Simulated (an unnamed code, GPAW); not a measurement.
**Optical response of a layer of TiO2 (model structure)**

Aim: how much light one layer of TiO2 (model structure) absorbs, and at which energies. The cell was made here by substitution or stacking, whether or not such a phase is known. The cell is first relaxed with the unnamed code.

Main program and level: GPAW 26.7.0; DFT, RPBE, plane-wave PAW (GPAW data sets), scalar-relativistic, RPA, optical limit.

### Step 1. The starting structure

The cell holds 3 atoms: 1 Ti and 2 O. Cell: a = 3.460 Å, b = 3.460 Å, c = 28.145 Å, α = 90.0°, β = 90.0°, γ = 60.0°. All Sn replaced by Ti in a single layer of SnO2. Vacuum lies along c. The height across the vacuum is the one that the program set for its solve, not the one typed.

### Step 2. Relaxation

The structure was built or cut out here, so it is relaxed before any spectrum is computed.

This step: DFT, RPBE, plane-wave PAW, default files, scalar-relativistic, relaxation (unnamed code).

The input, input.yaml:

```yaml
crystal:
  lattice:
    - [3.4597437834, -5.8e-09, 0.0]
    - [1.7298718967, 2.9962260041, 0.0]
    - [0.0, 0.0, 18.03074667]
  atoms:
    - { symbol: Ti, position: [0.3333333333, 0.3333333333, 0.5] }
    - { symbol: O, position: [0.0, 0.0, 0.43975917] }
    - { symbol: O, position: [0.6666666667, 0.6666666667, 0.56024083] }
  periodic: [true, true, false]
kpoints:
  mp_grid: { grid: [7, 7, 1] }
scf:
  occupations: { method: fermi_dirac, width: 0.05 }
hamiltonian:
  xc: rpbe
output:
  forces: true
  stress: true
relax:
  f_tol: 0.02
  max_steps: 50
  cell: {}
```

Launch:

```
> dft run input.yaml --threads 1 --pin off --max-ram 4096MiB --backend cpu --events-out ev --progress --plain --runs-dir out
```

Numbers of over 12 decimals in the logs are rounded to 6 here.

Output:

```text
Warning: crystal.periodic: the lattice vector that does not repeat stood 0.000° off the slab's normal, 18.031 Å along it as the deck builds it. The run solves the slab on a vector along the normal, 28.145 Å long, with every atom where it was (on the deck's vector they left 15.86 Å outside them, and the widest stretch free of ions among them is 1.09 Å). A fractional position that the run reports is one of the run's ce [...]
crystal.periodic: the lattice vector that does not repeat stood 0.000° off the slab's normal, 18.031 Å along it as the deck builds it. The run solves the slab on a vector along the normal, 28.145 Å long, with every atom where it was (on the deck's vector they left 15.86 Å outside them, and the widest stretch free of ions among them is 1.09 Å). A fractional position that the run reports is one of the run's cell, which [...]
Engine: dft, aarch64-unknown-linux-gnu
Pseudopotentials: kind: paw
Pseudopotential: Ti, paw, valence charge 12, recommended cutoff 420 eV (normal), Ti.paw
Pseudopotential: O, paw, valence charge 6, recommended cutoff 420 eV (normal), O.paw
Functional definition: RPBE
  parameter kappa = 0.804
  parameter beta = 0.066725
  exchange = rpbe_x(kappa = kappa, mu = beta*pi^2/3)
  correlation = pbe_c(beta = beta)
Crystal: 3 atoms, lattice volume = 291.753 Å³
Basis set: ecut = 420 eV, 5669 PW (Γ), exchange–correlation on 48×48×384 points (8 copies of the dense FFT grid, shifted against one another)
Bands: 16, of which v1, the nominal top of the filled ones, is band 12 counted from 1 (11 counted from 0)
Symmetry: 12 space group operations
Space group: P-3m1 (ITA 164), of the structure as read, at distance tolerance 6.6e-5 Å
k-points: 8 of 49
Non-local potential: Ti, projectors of the file, l = 0: 3, l = 1: 2, l = 2: 3, l = 3: 1
Non-local potential: O, projectors of the file, l = 0: 2, l = 1: 2, l = 2: 1
PAW form: soft (Blöchl's): semilocal exchange-correlation on the pseudo side does not see the compensation charge
PAW frozen core: Ti, regenerated for the run's functional, and the local potential with it (the file was generated under x = pbe(κ = 0.804, μ = 0.219515), c = pbe(β = 0.066725))
PAW frozen core: O, regenerated for the run's functional, and the local potential with it (the file was generated under x = pbe(κ = 0.804, μ = 0.219515), c = pbe(β = 0.066725))
PAW one-centre angular grid: Ti, 590 points (default); XC on 64 Gauss nodes
PAW one-centre angular grid: O, 110 points (default); XC on 64 Gauss nodes
Initial density: superposition of atomic densities (neutral atoms: chi_scale 0, normalization atom), corrected by the library's trained network
Initial wavefunctions: pseudopotential atomic-orbital guess
Functional: x = rpbe, c = pbe(β = 0.066725)
SCF iter   1: F=—  HF=-3643.805414 eV  |F-HF|=—  |Δ(HF+E_count)|=         —  Δρ=2.15e-3  dr2=1.04e-2  ethr=1.77e-3  ⟨swp⟩=8.6  Hψ=867  notcnv=0
preconditioner: auto → none  [insulator: Δε(μ)=1.534 eV  Ē_g=7.339 eV  σ=0.050 eV  W_gap=1.00  n_scr=16 (ndim 8)  ℏωp=8.7 eV  f_vac=0.814  D(μ)=0.00/eV (n_scr^D=0)  ε∞_Penn≈2.4]
SCF iter   2: F=—  HF=-3643.810565 eV  |F-HF|=—  |Δ(HF+E_count)|=   5.15e-3  Δρ=3.61e-3  dr2=4.25e-2  ethr=4.32e-5  ⟨swp⟩=3.5  Hψ=385  notcnv=0
SCF iter   3: F=—  HF=-3643.809039 eV  |F-HF|=—  |Δ(HF+E_count)|=   1.53e-3  Δρ=2.38e-3  dr2=2.36e-2  ethr=4.32e-5  ⟨swp⟩=2.8  Hψ=263  notcnv=0
SCF iter   4: F=—  HF=-3643.807748 eV  |F-HF|=—  |Δ(HF+E_count)|=   1.29e-3  Δρ=9.84e-4  dr2=3.78e-3  ethr=4.32e-5  ⟨swp⟩=2.2  Hψ=193  notcnv=0
SCF iter   5: F=—  HF=-3643.807848 eV  |F-HF|=—  |Δ(HF+E_count)|=   1.00e-4  Δρ=2.22e-4  dr2=1.83e-4  ethr=1.58e-5  ⟨swp⟩=2.0  Hψ=153  notcnv=0
SCF iter   6: F=—  HF=-3643.807839 eV  |F-HF|=—  |Δ(HF+E_count)|=   8.70e-6  Δρ=5.54e-5  dr2=1.18e-5  ethr=7.64e-7  ⟨swp⟩=2.5  Hψ=213  notcnv=0
SCF iter   7: F=—  HF=-3643.807872 eV  |F-HF|=—  |Δ(HF+E_count)|=   3.20e-5  Δρ=1.47e-5  dr2=5.06e-7  ethr=4.91e-8  ⟨swp⟩=2.5  Hψ=226  notcnv=0
SCF iter   8: F=—  HF=-3643.807872 eV  |F-HF|=—  |Δ(HF+E_count)|=   5.33e-8  Δρ=1.16e-5  dr2=4.38e-7  ethr=4.17e-10  ⟨swp⟩=7.0  Hψ=591  notcnv=0
SCF iter   9: F=—  HF=-3643.807872 eV  |F-HF|=—  |Δ(HF+E_count)|=   3.36e-8  Δρ=7.93e-6  dr2=1.96e-7  ethr=1.82e-9  ⟨swp⟩=1.0  Hψ=128  notcnv=0
SCF iter  10: F=-3643.807872 eV  HF=-3643.807872 eV  |F-HF|=2.08e-8  |Δ(HF+E_count)|=   1.58e-8  Δρ=2.75e-6  dr2=2.23e-8  ethr=4.17e-10  ⟨swp⟩=4.5  Hψ=420  notcnv=0
SCF 1 converged in 10 iterations: F = -3643.807872 eV  dr2 = 2.23e-8
  greatest PAW one-centre occupation: 0.999 electrons in one spin orbital (limit 2), on the Ti atom at site 0 (counted from 0), in its partial waves of l = 0
relax step   1: F+E_penalty+E_count = -3643.80787152 eV  Δ(F+E_penalty+E_count) = +0.000e0 eV  max|allowed force component| = 2.813e0 eV/Å  Δτ_max = 0.0000 Å  P = -18.929 N/m  Ω = 291.753 Å³  fix = [c, alpha, beta]  reactions: c -0.000 N/m  (10 SCF iters, dr2 threshold 1.00e-7 eV, accepted)
Crystal: 3 atoms, lattice volume = 277.785 Å³
Basis set: ecut = 420 eV, 5483 PW (Γ), exchange–correlation on 48×48×384 points (8 copies of the dense FFT grid, shifted against one another)
Initial density: handed on by an earlier stage of this run
Initial wavefunctions: those handed on with the density
iter 1 solved again at ethr=2.71e-3 eV; its pass at ethr=3.10e-3 eV (dr2=6.51e-1 eV) is discarded
SCF iter   1: F=—  HF=-3645.285143 eV  |F-HF|=—  |Δ(HF+E_count)|=         —  Δρ=1.51e-2  dr2=6.57e-1  ethr=2.71e-3  ⟨swp⟩=1.6  Hψ=1124  notcnv=0
preconditioner: auto → none  [insulator: Δε(μ)=2.112 eV  Ē_g=8.402 eV  σ=0.050 eV  W_gap=1.00  n_scr=16 (ndim 8)  ℏωp=8.9 eV  f_vac=0.821  D(μ)=0.00/eV (n_scr^D=0)  ε∞_Penn≈2.1]
SCF iter   2: F=—  HF=-3645.364994 eV  |F-HF|=—  |Δ(HF+E_count)|=   7.99e-2  Δρ=2.70e-2  dr2=2.45e0  ethr=2.71e-3  ⟨swp⟩=3.0  Hψ=290  notcnv=0  recentre
SCF iter   3: F=—  HF=-3645.156601 eV  |F-HF|=—  |Δ(HF+E_count)|=   2.08e-1  Δρ=1.02e-2  dr2=2.93e-1  ethr=2.71e-3  ⟨swp⟩=2.9  Hψ=298  notcnv=0
SCF iter   4: F=—  HF=-3645.100898 eV  |F-HF|=—  |Δ(HF+E_count)|=   5.57e-2  Δρ=1.84e-3  dr2=6.16e-3  ethr=1.22e-3  ⟨swp⟩=2.8  Hψ=239  notcnv=0
SCF iter   5: F=—  HF=-3645.102301 eV  |F-HF|=—  |Δ(HF+E_count)|=   1.40e-3  Δρ=1.83e-3  dr2=1.30e-2  ethr=2.57e-5  ⟨swp⟩=3.0  Hψ=329  notcnv=0
SCF iter   6: F=—  HF=-3645.099801 eV  |F-HF|=—  |Δ(HF+E_count)|=   2.50e-3  Δρ=2.89e-4  dr2=2.50e-4  ethr=2.57e-5  ⟨swp⟩=3.5  Hψ=290  notcnv=0
SCF iter   7: F=—  HF=-3645.099884 eV  |F-HF|=—  |Δ(HF+E_count)|=   8.27e-5  Δρ=6.71e-5  dr2=1.49e-5  ethr=1.04e-6  ⟨swp⟩=2.5  Hψ=200  notcnv=0
[...]
Crystal: 3 atoms, lattice volume = 251.078 Å³
Basis set: ecut = 420 eV, 4967 PW (Γ), exchange–correlation on 48×48×384 points (8 copies of the dense FFT grid, shifted against one another)
iter 1 solved again at ethr=1.72e-3 eV; its pass at ethr=3.10e-3 eV (dr2=4.12e-1 eV) is discarded
SCF iter   1: F=—  HF=-3645.932869 eV  |F-HF|=—  |Δ(HF+E_count)|=         —  Δρ=1.26e-2  dr2=4.13e-1  ethr=1.72e-3  ⟨swp⟩=1.1  Hψ=1162  notcnv=0
preconditioner: auto → none  [insulator: Δε(μ)=2.634 eV  Ē_g=9.430 eV  σ=0.050 eV  W_gap=1.00  n_scr=16 (ndim 8)  ℏωp=9.4 eV  f_vac=0.822  D(μ)=0.00/eV (n_scr^D=0)  ε∞_Penn≈2.0]
SCF iter   2: F=—  HF=-3646.018218 eV  |F-HF|=—  |Δ(HF+E_count)|=   8.53e-2  Δρ=2.16e-2  dr2=1.28e0  ethr=1.72e-3  ⟨swp⟩=3.4  Hψ=300  notcnv=0  recentre
SCF iter   3: F=—  HF=-3645.850969 eV  |F-HF|=—  |Δ(HF+E_count)|=   1.67e-1  Δρ=4.57e-3  dr2=5.88e-2  ethr=1.72e-3  ⟨swp⟩=3.0  Hψ=301  notcnv=0
SCF iter   4: F=—  HF=-3645.840222 eV  |F-HF|=—  |Δ(HF+E_count)|=   1.07e-2  Δρ=7.47e-4  dr2=6.56e-4  ethr=2.45e-4  ⟨swp⟩=3.0  Hψ=290  notcnv=0
SCF iter   5: F=—  HF=-3645.840825 eV  |F-HF|=—  |Δ(HF+E_count)|=   6.03e-4  Δρ=3.93e-4  dr2=2.29e-4  ethr=2.73e-6  ⟨swp⟩=3.5  Hψ=270  notcnv=0
SCF iter   6: F=—  HF=-3645.840902 eV  |F-HF|=—  |Δ(HF+E_count)|=   7.75e-5  Δρ=1.10e-4  dr2=1.70e-5  ethr=9.54e-7  ⟨swp⟩=2.4  Hψ=187  notcnv=0
SCF iter   7: F=-3645.840905 eV  HF=-3645.840905 eV  |F-HF|=2.91e-8  |Δ(HF+E_count)|=   2.89e-6  Δρ=1.45e-5  dr2=2.75e-7  ethr=1.25e-9  ⟨swp⟩=6.8  Hψ=779  notcnv=0
SCF 3 converged in 7 iterations: F = -3645.840905 eV  dr2 = 2.75e-7
relax step   3: F+E_penalty+E_count = -3645.84090490 eV  Δ(F+E_penalty+E_count) = -7.410e-1 eV  max|allowed force component| = 7.528e-1 eV/Å  Δτ_max = 0.0490 Å  P = -7.604 N/m  Ω = 251.078 Å³  energy of the carried Pulay correction = +1.929e-2 eV  fix = [c, alpha, beta]  reactions: c -0.000 N/m  (7 SCF iters, dr2 threshold 3.00e-7 eV, accepted)
[...]
relax step   4: F+E_penalty+E_count = -3646.22369677 eV  Δ(F+E_penalty+E_count) = -3.828e-1 eV  max|allowed force component| = 2.757e-1 eV/Å  Δτ_max = 0.1019 Å  P = -0.923 N/m  Ω = 225.455 Å³  energy of the carried Pulay correction = +3.301e-2 eV  fix = [c, alpha, beta]  reactions: c -0.000 N/m  (8 SCF iters, dr2 threshold 3.00e-7 eV, accepted)
[...]
relax step   5: F+E_penalty+E_count = -3646.23660461 eV  Δ(F+E_penalty+E_count) = -1.291e-2 eV  max|allowed force component| = 9.705e-2 eV/Å  Δτ_max = 0.0331 Å  P = +0.162 N/m  Ω = 220.680 Å³  energy of the carried Pulay correction = +3.572e-2 eV  fix = [c, alpha, beta]  reactions: c +0.000 N/m  (6 SCF iters, dr2 threshold 3.00e-7 eV, accepted)
[...]
relax step   6: F+E_penalty+E_count = -3646.23697710 eV  Δ(F+E_penalty+E_count) = -3.725e-4 eV  max|allowed force component| = 3.563e-4 eV/Å  Δτ_max = 0.0077 Å  P = -0.007 N/m  Ω = 221.608 Å³  energy of the carried Pulay correction = +3.519e-2 eV  fix = [c, alpha, beta]  reactions: c -0.000 N/m  (5 SCF iters, dr2 threshold 3.00e-7 eV, accepted)
[...]
relax step   7: F+E_penalty+E_count = -3646.22699901 eV  Δ(F+E_penalty+E_count) = +9.978e-3 eV  max|allowed force component| = 8.696e-5 eV/Å  Δτ_max = 0.0000 Å  P = -0.243 N/m  Ω = 221.608 Å³  fix = [c, alpha, beta]  reactions: c -0.000 N/m  stress off target by 2.43e-1 N/m on what of the cell is left free  SCF on the basis re-selected at this cell (its energy is not comparable with the rows above)  (9 SCF iters)
[...]
relax step   8: F+E_penalty+E_count = -3646.22745253 eV  Δ(F+E_penalty+E_count) = -4.535e-4 eV  max|allowed force component| = 4.309e-4 eV/Å  Δτ_max = 0.0015 Å  P = -0.006 N/m  Ω = 221.078 Å³  energy of the carried Pulay correction = +3.073e-4 eV  fix = [c, alpha, beta]  reactions: c -0.000 N/m  (4 SCF iters, dr2 threshold 1.00e-7 eV, accepted)
iter 1 solved again at ethr=5.71e-8 eV; its pass at ethr=3.10e-3 eV (dr2=1.37e-5 eV) is discarded
SCF iter   1: F=—  HF=-3646.227020 eV  |F-HF|=—  |Δ(HF+E_count)|=         —  Δρ=1.47e-5  dr2=1.09e-7  ethr=5.71e-8  ⟨swp⟩=6.8  Hψ=1637  notcnv=0
preconditioner: auto → none  [insulator: Δε(μ)=2.663 eV  Ē_g=9.820 eV  σ=0.050 eV  W_gap=1.00  n_scr=16 (ndim 8)  ℏωp=10.0 eV  f_vac=0.822  D(μ)=0.00/eV (n_scr^D=0)  ε∞_Penn≈2.0]
SCF iter   2: F=—  HF=-3646.227024 eV  |F-HF|=—  |Δ(HF+E_count)|=   3.57e-6  Δρ=8.08e-6  dr2=1.06e-7  ethr=4.55e-10  ⟨swp⟩=3.1  Hψ=267  notcnv=0
SCF iter   3: F=—  HF=-3646.227024 eV  |F-HF|=—  |Δ(HF+E_count)|=   2.66e-8  Δρ=7.63e-6  dr2=9.75e-8  ethr=4.42e-10  ⟨swp⟩=3.1  Hψ=261  notcnv=0
SCF iter   4: F=—  HF=-3646.227024 eV  |F-HF|=—  |Δ(HF+E_count)|=   1.98e-9  Δρ=8.59e-7  dr2=8.04e-10  ethr=4.06e-10  ⟨swp⟩=3.0  Hψ=204  notcnv=0
SCF iter   5: F=—  HF=-3646.227024 eV  |F-HF|=—  |Δ(HF+E_count)|=  8.04e-10  Δρ=2.23e-7  dr2=7.01e-11  ethr=3.35e-12  ⟨swp⟩=3.8  Hψ=303  notcnv=0
SCF iter   6: F=-3646.227024 eV  HF=-3646.227024 eV  |F-HF|=1.14e-11  |Δ(HF+E_count)|=  3.59e-11  Δρ=7.91e-8  dr2=4.98e-12  ethr=1.00e-12  ⟨swp⟩=9.8  Hψ=817  notcnv=0
SCF 9 converged in 6 iterations: F = -3646.227024 eV  dr2 = 4.98e-12
relax step   9: F+E_penalty+E_count = -3646.22702403 eV  Δ(F+E_penalty+E_count) = +4.285e-4 eV  max|allowed force component| = 3.450e-4 eV/Å  Δτ_max = 0.0000 Å  P = -0.014 N/m  Ω = 221.078 Å³  fix = [c, alpha, beta]  reactions: c -0.000 N/m  stress off target by 1.40e-2 N/m on what of the cell is left free  SCF on the basis re-selected at this cell (its energy is not comparable with the rows above)  (6 SCF iters)
basis re-selected at this cell: Δ(F+E_penalty+E_count) = +4.285e-4 eV, ΔP = -0.008 N/m vs the last step (what re-selecting the basis moved, of the pressure what is left beyond the Pulay correction that the steps carried, after the strain that the cell walked since its last selection, with what the two solves' SCF thresholds leave and, on support functions, any second-order correction that the steps lacked; it is no m [...]
SCF converged after 6 iterations
Free energy (F): -3646.227024 eV
Harris-Foulkes:  -3646.227024 eV  (|F-HF|=1.14e-11)
Internal energy: -3646.227024 eV  (E = F + TS)
E sigma→0 (E₀):  -3646.227024 eV
Fermi energy:    -6.780913 eV
--- Per-component energies (eV) ---
  E_band       = -595.671149
  E_kinetic    = 621.788527
  E_local      = -41889.081849  (includes V_loc(G=0)·N_el)
  E_nonlocal   = 95.464051
  E_hartree    = 20561.850519
  E_xc         = -247.023749
  E_vxc        = -311.853197  (∫ρ·V_xc dr)
  E_paw        = -1367.405528  (= ΣΔE_a)
  E_vpaw       = -235.694808  (= ΣTr[D̂ρ^β])
  E_aug_tail   = 0.005077  (compensation charges beyond the density's cutoff)
  E_ewald      = 18578.270000
  E_core_change = -0.094072  (= ΣΔE_core)
  E_smearing   = -0.000000  (= −TS)
  E_closure    = 0.000000  (closes the sum)
  Σ components = -3646.227024   (vs F -3646.227024, Δ=0.00e0)
--- Forces (eV/Å), atoms counted from 1 ---
  atom   1  Ti     0.00000000    -0.00000000     0.00000000
  atom   2  O      0.00000000    -0.00000000     0.00034503
  atom   3  O      0.00000000     0.00000000    -0.00034503
  max |Σ_I F_I| component: 1.85e-17 eV/Å
--- 2D stress c σ (N/m, compression-positive) ---
       -0.014037       0.000000       0.000000
        0.000000      -0.014037      -0.000000
        0.000000      -0.000000      -0.000000
  P = ½ c Tr σ = -0.0140 N/m
--- Relaxed structure (7 steps of the walk, 7 accepted, 2 SCFs on fresh bases) ---
  F+E_penalty+E_count = -3646.22702403 eV   max|allowed force component| = 3.450e-4 eV/Å   (the final SCF, on the basis selected at the relaxed cell)
  cell:  # Å, volume = 221.0782 Å³
    - [3.011681, -5.037323864896037e-9, 0]
    - [1.505841, 2.608192, 0]
    - [0, 0, 28.144749]
  atoms:
    - { symbol: Ti, position: [0.333333, 0.333333, 0.320322] }
    - { symbol: O, position: [-1.928868009186133e-19, 1.9667032380605086e-18, 0.285870] }
    - { symbol: O, position: [0.666667, 0.666667, 0.354773] }
```

The job ended after 22 s (1 thread of Arm Neoverse V1, shared host; peak memory 0.43 GiB).

With the open boundary the program solves in a cell lengthened to 28.1 Å along the normal; volumes below are of that cell.

Relaxation path:

```tsv
step	energy less that of the first step (eV)	largest force component (eV/Å)	volume (Å³)
1	0.0000	2.8132	291.75
2	-1.2920	0.7787	277.79
3	-2.0330	0.7528	251.08
4	-2.4158	0.2757	225.46
5	-2.4287	0.0970	220.68
6	-2.4291	0.0004	221.61
7*	-2.4191	0.0001	221.61
8	-2.4196	0.0004	221.08
9*	-2.4192	0.0003	221.08
```

Relaxation steps marked * repeat the geometry before them on a plane-wave basis chosen anew for their cell, so energy and pressure can jump there.

Forces are held to the 12 operations that the run works with; a distortion that breaks them can't arise in this run.

```tsv
cell as run	before	after	change
a (Å)	3.460	3.012	-13.0 %
b (Å)	3.460	3.012	-13.0 %
```

The atoms that moved most (Å, along periodic axes as changes of fractional coordinates times the final cell, across vacuum about the mean position):

```tsv
atom	dx	dy	dz	length
O2	0.000	0.000	0.117	0.117
O3	0.000	0.000	-0.117	0.117
```

The relaxed structure:

```xyz
3
Lattice="3.0117 0.0000 0.0000 1.5058 2.6082 0.0000 0.0000 0.0000 28.1447" Properties=species:S:1:pos:R:3
Ti    1.5058    0.8694    9.0154
O     0.0000    0.0000    8.0458
O     3.0117    1.7388    9.9850
```

The relaxation ends with a largest force component of 3.4e-4 eV/Å.

(Continued in part 2 of 2.)

[Machine, clock and banner lines and Python warnings are left out of the logs.]

[Logs are printed without paths, hosts, clocks, repeated set-up lines and the standing remarks that a program may print on its own settings, such as how far it seeks lower states.]

[Hosts, paths, dates, database ids (printed as entryN), source tags and the programs' standing remarks are cut or masked in the printed files.]
